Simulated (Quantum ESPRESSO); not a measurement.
## MnPt: spin spirals in supercells

This program has no spiral boundary conditions, so spirals of MnPt are built in supercells. What do they cost, in energy and in time?

Main program and level: Quantum ESPRESSO 7.5; PBE; plane waves with GBRV 1.5 PBE potentials, no spin-orbit coupling, flat spiral in a supercell.

Report form: the programs' logs are mostly left out.

### 1. Set-up

It takes space group P4/mmm (No. 123, tetragonal). Conventional cell: a = 2.830 Å, b = 2.830 Å, c = 3.660 Å, α = 90.00°, β = 90.00°, γ = 90.00°. Nearest to Mn lie 8 Pt at 2.71 Å and 4 Mn at 2.83 Å. Nearest to Pt lie 8 Mn at 2.71 Å and 4 Pt at 2.83 Å. Farther neighbours are not listed.

The cell comes from the Crystallography Open Database.

### 2. Parallel moments, one cell

The input, pw.in:

```
&CONTROL
  calculation = 'scf'
  prefix = 'pwscf'
  outdir = './tmp'
  pseudo_dir = './pseudo'
  disk_io = 'nowf'
/
&SYSTEM
  ibrav = 0
  nat = 2
  ntyp = 2
  ecutwfc = 34
  ecutrho = 238
  nbnd = 46
  occupations = 'smearing'
  smearing = 'fd'
  degauss = 0.00734986
  noncolin = .true.
  starting_magnetization(1) = 0.2333
  angle1(1) = 90
  angle2(1) = 0
  starting_magnetization(2) = 0
/
&ELECTRONS
  conv_thr = 2d-08
  electron_maxstep = 150
  mixing_beta = 0.3
/
ATOMIC_SPECIES
Mn     54.9380 mn_pbe_v1.5.uspp.F.UPF
Pt    195.0840 pt_pbe_v1.4.uspp.F.UPF
CELL_PARAMETERS angstrom
   2.8300000000    0.0000000000    0.0000000000
   0.0000000000    2.8300000000    0.0000000000
   0.0000000000    0.0000000000    3.6600000000
ATOMIC_POSITIONS crystal
Mn      0.0000000000    0.0000000000    0.0000000000
Pt      0.5000000000    0.5000000000    0.5000000000
K_POINTS automatic
6 12 6 0 0 0
```

Started as:

```bash
$ OMP_NUM_THREADS=1 mpirun -n 4 pw.x -nk 4 -in pw.in > pw.out
```

Elapsed: 56 s, on 4 MPI ranks of Arm Neoverse N1, shared host; peak memory 0.42 GiB; 3.8 min of CPU time.

Spin moment in the atom's sphere by atom:

| atom | x (μB) | y (μB) | z (μB) | size |
| --- | --- | --- | --- | --- |
| Mn1 | 3.73 | 0.00 | 0.00 | 3.73 |
| Pt2 | 0.38 | 0.00 | 0.00 | 0.38 |

Read from the output:

```yaml
smearing_term_ts: 0.04601 eV
magnetization: 4.188, 0, 0 μB
absolute_magnetization: 4.285 μB
final_state: ferromagnetic
```

### 3. One turn in 2 cells along the input cell's b

Neighbouring cells are turned by 180° in the xy plane; the cell holds 4 atoms.

The input, pw.in:

```
&CONTROL
  calculation = 'scf'
  prefix = 'pwscf'
  outdir = './tmp'
  pseudo_dir = './pseudo'
  disk_io = 'nowf'
/
&SYSTEM
  ibrav = 0
  nat = 4
  ntyp = 4
  ecutwfc = 34
  ecutrho = 238
  nbnd = 82
  occupations = 'smearing'
  smearing = 'fd'
  degauss = 0.00734986
  noncolin = .true.
  starting_magnetization(1) = 0.2333
  angle1(1) = 90
  angle2(1) = 0
  starting_magnetization(2) = 0.2333
  angle1(2) = 90
  angle2(2) = 180
  starting_magnetization(3) = 0
  starting_magnetization(4) = 0
/
&ELECTRONS
  conv_thr = 4d-08
  electron_maxstep = 150
  mixing_beta = 0.3
/
ATOMIC_SPECIES
Mn1    54.9380 mn_pbe_v1.5.uspp.F.UPF
Mn2    54.9380 mn_pbe_v1.5.uspp.F.UPF
Pt1   195.0840 pt_pbe_v1.4.uspp.F.UPF
Pt2   195.0840 pt_pbe_v1.4.uspp.F.UPF
CELL_PARAMETERS angstrom
   2.8300000000    0.0000000000    0.0000000000
   0.0000000000    5.6600000000    0.0000000000
   0.0000000000    0.0000000000    3.6600000000
ATOMIC_POSITIONS crystal
Mn1     0.0000000000    0.0000000000    0.0000000000
Mn2     0.0000000000    0.5000000000    0.0000000000
Pt1     0.5000000000    0.2500000000    0.5000000000
Pt2     0.5000000000    0.7500000000    0.5000000000
K_POINTS automatic
6 6 6 0 0 0
```

Elapsed: 3.1 min, on 4 MPI ranks; peak memory 0.71 GiB; 12 min of CPU time.

Spin moment in the atom's sphere by atom:

| atom | x (μB) | y (μB) | z (μB) | size |
| --- | --- | --- | --- | --- |
| Mn1 | 3.71 | 0.00 | 0.00 | 3.71 |
| Mn2 | -3.71 | 0.00 | 0.00 | 3.71 |
| Pt3 | 0.00 | 0.00 | 0.00 | 0.00 |
| Pt4 | 0.00 | 0.00 | 0.00 | 0.00 |

Read from the output:

| Item | Value |
| --- | --- |
| smearing term TS | 0.04125 eV |
| magnetization | 0, 0, 0 μB |
| absolute magnetization | 7.984 μB |
| final state | antiferromagnetic |

### 4. One turn in 3 cells along the input cell's b

Neighbouring cells are turned by 120° in the xy plane; the cell holds 6 atoms.

The input, pw.in:

```
&CONTROL
  calculation = 'scf'
  prefix = 'pwscf'
  outdir = './tmp'
  pseudo_dir = './pseudo'
  disk_io = 'nowf'
/
&SYSTEM
  ibrav = 0
  nat = 6
  ntyp = 6
  ecutwfc = 34
  ecutrho = 238
  nbnd = 118
  occupations = 'smearing'
  smearing = 'fd'
  degauss = 0.00734986
  noncolin = .true.
  starting_magnetization(1) = 0.2333
  angle1(1) = 90
  angle2(1) = 0
  starting_magnetization(2) = 0.2333
  angle1(2) = 90
  angle2(2) = 120
  starting_magnetization(3) = 0.2333
  angle1(3) = 90
  angle2(3) = -120
  starting_magnetization(4) = 0
  starting_magnetization(5) = 0
  starting_magnetization(6) = 0
/
&ELECTRONS
  conv_thr = 6d-08
  electron_maxstep = 150
  mixing_beta = 0.3
/
ATOMIC_SPECIES
Mn1    54.9380 mn_pbe_v1.5.uspp.F.UPF
Mn2    54.9380 mn_pbe_v1.5.uspp.F.UPF
Mn3    54.9380 mn_pbe_v1.5.uspp.F.UPF
Pt1   195.0840 pt_pbe_v1.4.uspp.F.UPF
Pt2   195.0840 pt_pbe_v1.4.uspp.F.UPF
Pt3   195.0840 pt_pbe_v1.4.uspp.F.UPF
CELL_PARAMETERS angstrom
   2.8300000000    0.0000000000    0.0000000000
   0.0000000000    8.4900000000    0.0000000000
   0.0000000000    0.0000000000    3.6600000000
ATOMIC_POSITIONS crystal
Mn1     0.0000000000    0.0000000000    0.0000000000
Mn2     0.0000000000    0.3333333333    0.0000000000
Mn3     0.0000000000    0.6666666667    0.0000000000
Pt1     0.5000000000    0.1666666667    0.5000000000
Pt2     0.5000000000    0.5000000000    0.5000000000
Pt3     0.5000000000    0.8333333333    0.5000000000
K_POINTS automatic
6 4 6 0 0 0
```

The job ended after 8.3 min (4 MPI ranks; peak memory 1.2 GiB).

Spin moment in the atom's sphere by atom:

| atom | x (μB) | y (μB) | z (μB) | size |
| --- | --- | --- | --- | --- |
| Mn1 | 3.72 | 0.00 | 0.00 | 3.72 |
| Mn2 | -1.86 | 3.22 | 0.00 | 3.72 |
| Mn3 | -1.86 | -3.22 | 0.00 | 3.72 |
| Pt4 | 0.07 | 0.11 | 0.00 | 0.13 |
| Pt5 | -0.13 | 0.00 | 0.00 | 0.13 |
| Pt6 | 0.07 | -0.11 | 0.00 | 0.13 |

This step gave:

```yaml
smearing_term_ts: 0.08744 eV
magnetization: 0.001, 0, 0 μB
absolute_magnetization: 12.24 μB
final_state: non-collinear
```

### 5. One turn in 4 cells along the input cell's b

Neighbouring cells are turned by 90° in the xy plane; the cell holds 8 atoms.

The input, pw.in:

```
&CONTROL
  calculation = 'scf'
  prefix = 'pwscf'
  outdir = './tmp'
  pseudo_dir = './pseudo'
  disk_io = 'nowf'
/
&SYSTEM
  ibrav = 0
  nat = 8
  ntyp = 8
  ecutwfc = 34
  ecutrho = 238
  nbnd = 154
  occupations = 'smearing'
  smearing = 'fd'
  degauss = 0.00734986
  noncolin = .true.
  starting_magnetization(1) = 0.2333
  angle1(1) = 90
  angle2(1) = 0
  starting_magnetization(2) = 0.2333
  angle1(2) = 90
  angle2(2) = 90
  starting_magnetization(3) = 0.2333
  angle1(3) = 90
  angle2(3) = 180
  starting_magnetization(4) = 0.2333
  angle1(4) = 90
  angle2(4) = -90
  starting_magnetization(5) = 0
  starting_magnetization(6) = 0
  starting_magnetization(7) = 0
  starting_magnetization(8) = 0
/
&ELECTRONS
  conv_thr = 8d-08
  electron_maxstep = 150
  mixing_beta = 0.3
/
ATOMIC_SPECIES
Mn1    54.9380 mn_pbe_v1.5.uspp.F.UPF
Mn2    54.9380 mn_pbe_v1.5.uspp.F.UPF
Mn3    54.9380 mn_pbe_v1.5.uspp.F.UPF
Mn4    54.9380 mn_pbe_v1.5.uspp.F.UPF
Pt1   195.0840 pt_pbe_v1.4.uspp.F.UPF
Pt2   195.0840 pt_pbe_v1.4.uspp.F.UPF
Pt3   195.0840 pt_pbe_v1.4.uspp.F.UPF
Pt4   195.0840 pt_pbe_v1.4.uspp.F.UPF
CELL_PARAMETERS angstrom
   2.8300000000    0.0000000000    0.0000000000
   0.0000000000   11.3200000000    0.0000000000
   0.0000000000    0.0000000000    3.6600000000
ATOMIC_POSITIONS crystal
Mn1     0.0000000000    0.0000000000    0.0000000000
Mn2     0.0000000000    0.2500000000    0.0000000000
Mn3     0.0000000000    0.5000000000    0.0000000000
Mn4     0.0000000000    0.7500000000    0.0000000000
Pt1     0.5000000000    0.1250000000    0.5000000000
Pt2     0.5000000000    0.3750000000    0.5000000000
Pt3     0.5000000000    0.6250000000    0.5000000000
Pt4     0.5000000000    0.8750000000    0.5000000000
K_POINTS automatic
6 3 6 0 0 0
```

It took 15 min on 4 MPI ranks; peak memory 1.6 GiB; 58 min of CPU time.

Numbers from this step:

* smearing term TS: 0.1382 eV
* magnetization: 0, -0.001, 0 μB
* absolute magnetization: 16.57 μB
* final state: non-collinear
* largest moment: 3.720 μB

### 6. A faulty input

One input was spoiled on purpose, to see how the program answers.

The input, pw.in:

```
&CONTROL
  calculation = 'scf'
  prefix = 'pwscf'
  outdir = './tmp'
  pseudo_dir = './pseudo'
  disk_io = 'nowf'
/
&SYSTEM
  ibrav = 0
  nat = 3
  ntyp = 2
  ecutwfc = 34
  ecutrho = 238
  nbnd = 24
  occupations = 'smearing'
  smearing = 'fd'
  degauss = 0.00734986
  nspin = 2
  starting_magnetization(1) = 0.2333
  starting_magnetization(2) = 0
/
&ELECTRONS
  conv_thr = 2d-08
  electron_maxstep = 100
  mixing_beta = 0.3
/
ATOMIC_SPECIES
Mn     54.9380 mn_pbe_v1.5.uspp.F.UPF
Pt    195.0840 pt_pbe_v1.4.uspp.F.UPF
CELL_PARAMETERS angstrom
   2.8300000000    0.0000000000    0.0000000000
   0.0000000000    2.8300000000    0.0000000000
   0.0000000000    0.0000000000    3.6600000000
ATOMIC_POSITIONS crystal
Mn      0.0000000000    0.0000000000    0.0000000000
Pt      0.5000000000    0.5000000000    0.5000000000
K_POINTS automatic
6 6 6 0 0 0
```

Run time: 0.54 s. Hardware: 4 MPI ranks; peak memory 0.05 GiB.

The program refused the input before any cycle.

The program's message: “read_cards (3): wrong number of columns in ATOMIC_POSITIONS”

The fault put into the input: a wrong number of atoms.

### 7. The spirals together

Spirals:

| q along the reciprocal vector | energy less that at q = 0 (meV a seeded atom) | largest site moment (μB) | typed angles kept | CPU time (s) |
| --- | --- | --- | --- | --- |
| 0 | 0 | 3.731 | yes | 225.3 |
| 0.25 | -104.9 | 3.72 | yes | 3480 |
| 0.3333 | -161.5 | 3.716 | yes | 2001 |
| 0.5 | -226.4 | 3.71 | yes | 736.6 |

Table of energy less that at q = 0, self-consistent by path:

| path (Å⁻¹) | energy less that at q = 0, self-consistent (meV a seeded atom) |
| --- | --- |
| 0.000 | 0 |
| 0.555 | -105 |
| 0.740 | -161 |
| 1.110 | -226 |

### 8. What came out

```
lowest point  : q = 0.5 along b*, -226 meV a seeded atom
highest point : q = 0, 0 meV a seeded atom
```

In words: The state at q = 0.5 lies 226 meV a seeded atom under the parallel one, with neighbouring cells opposed. The moment changes by 0.57 % between the spirals. The cell of 4 repeats took 15 times the CPU time of the single cell, though its mesh is shorter in proportion. Here b and b* are vectors of the cell in the input, which need not be the conventional cell, and only this direction was probed. The mesh is coarse, so differences of some ten meV can be noise in a metal. This program evaluates a GGA otherwise when all starting moments share an axis than when they do not, so collinear and canted runs are not quite comparable. Energies are free energies at an electronic temperature of 1160 K, which lowers moments and differences where the moments are itinerant. The cutoff lies under the 40 Ry that these files are usually run at.

[Logs and program files are shortened in this print: banners, set-up blocks, solver, clock and traceback lines can be left out without a mark of their own.]

[Logs are printed without paths, hosts, clocks, repeated set-up lines and the standing remarks that a program may print on its own settings, such as how far it seeks lower states.]

[Hosts, paths, dates, database ids (printed as entryN), source tags and the programs' standing remarks are cut or masked in the printed files.]

[Where a cell is said to come from a database of computed structures, the database is the Materials Project.]
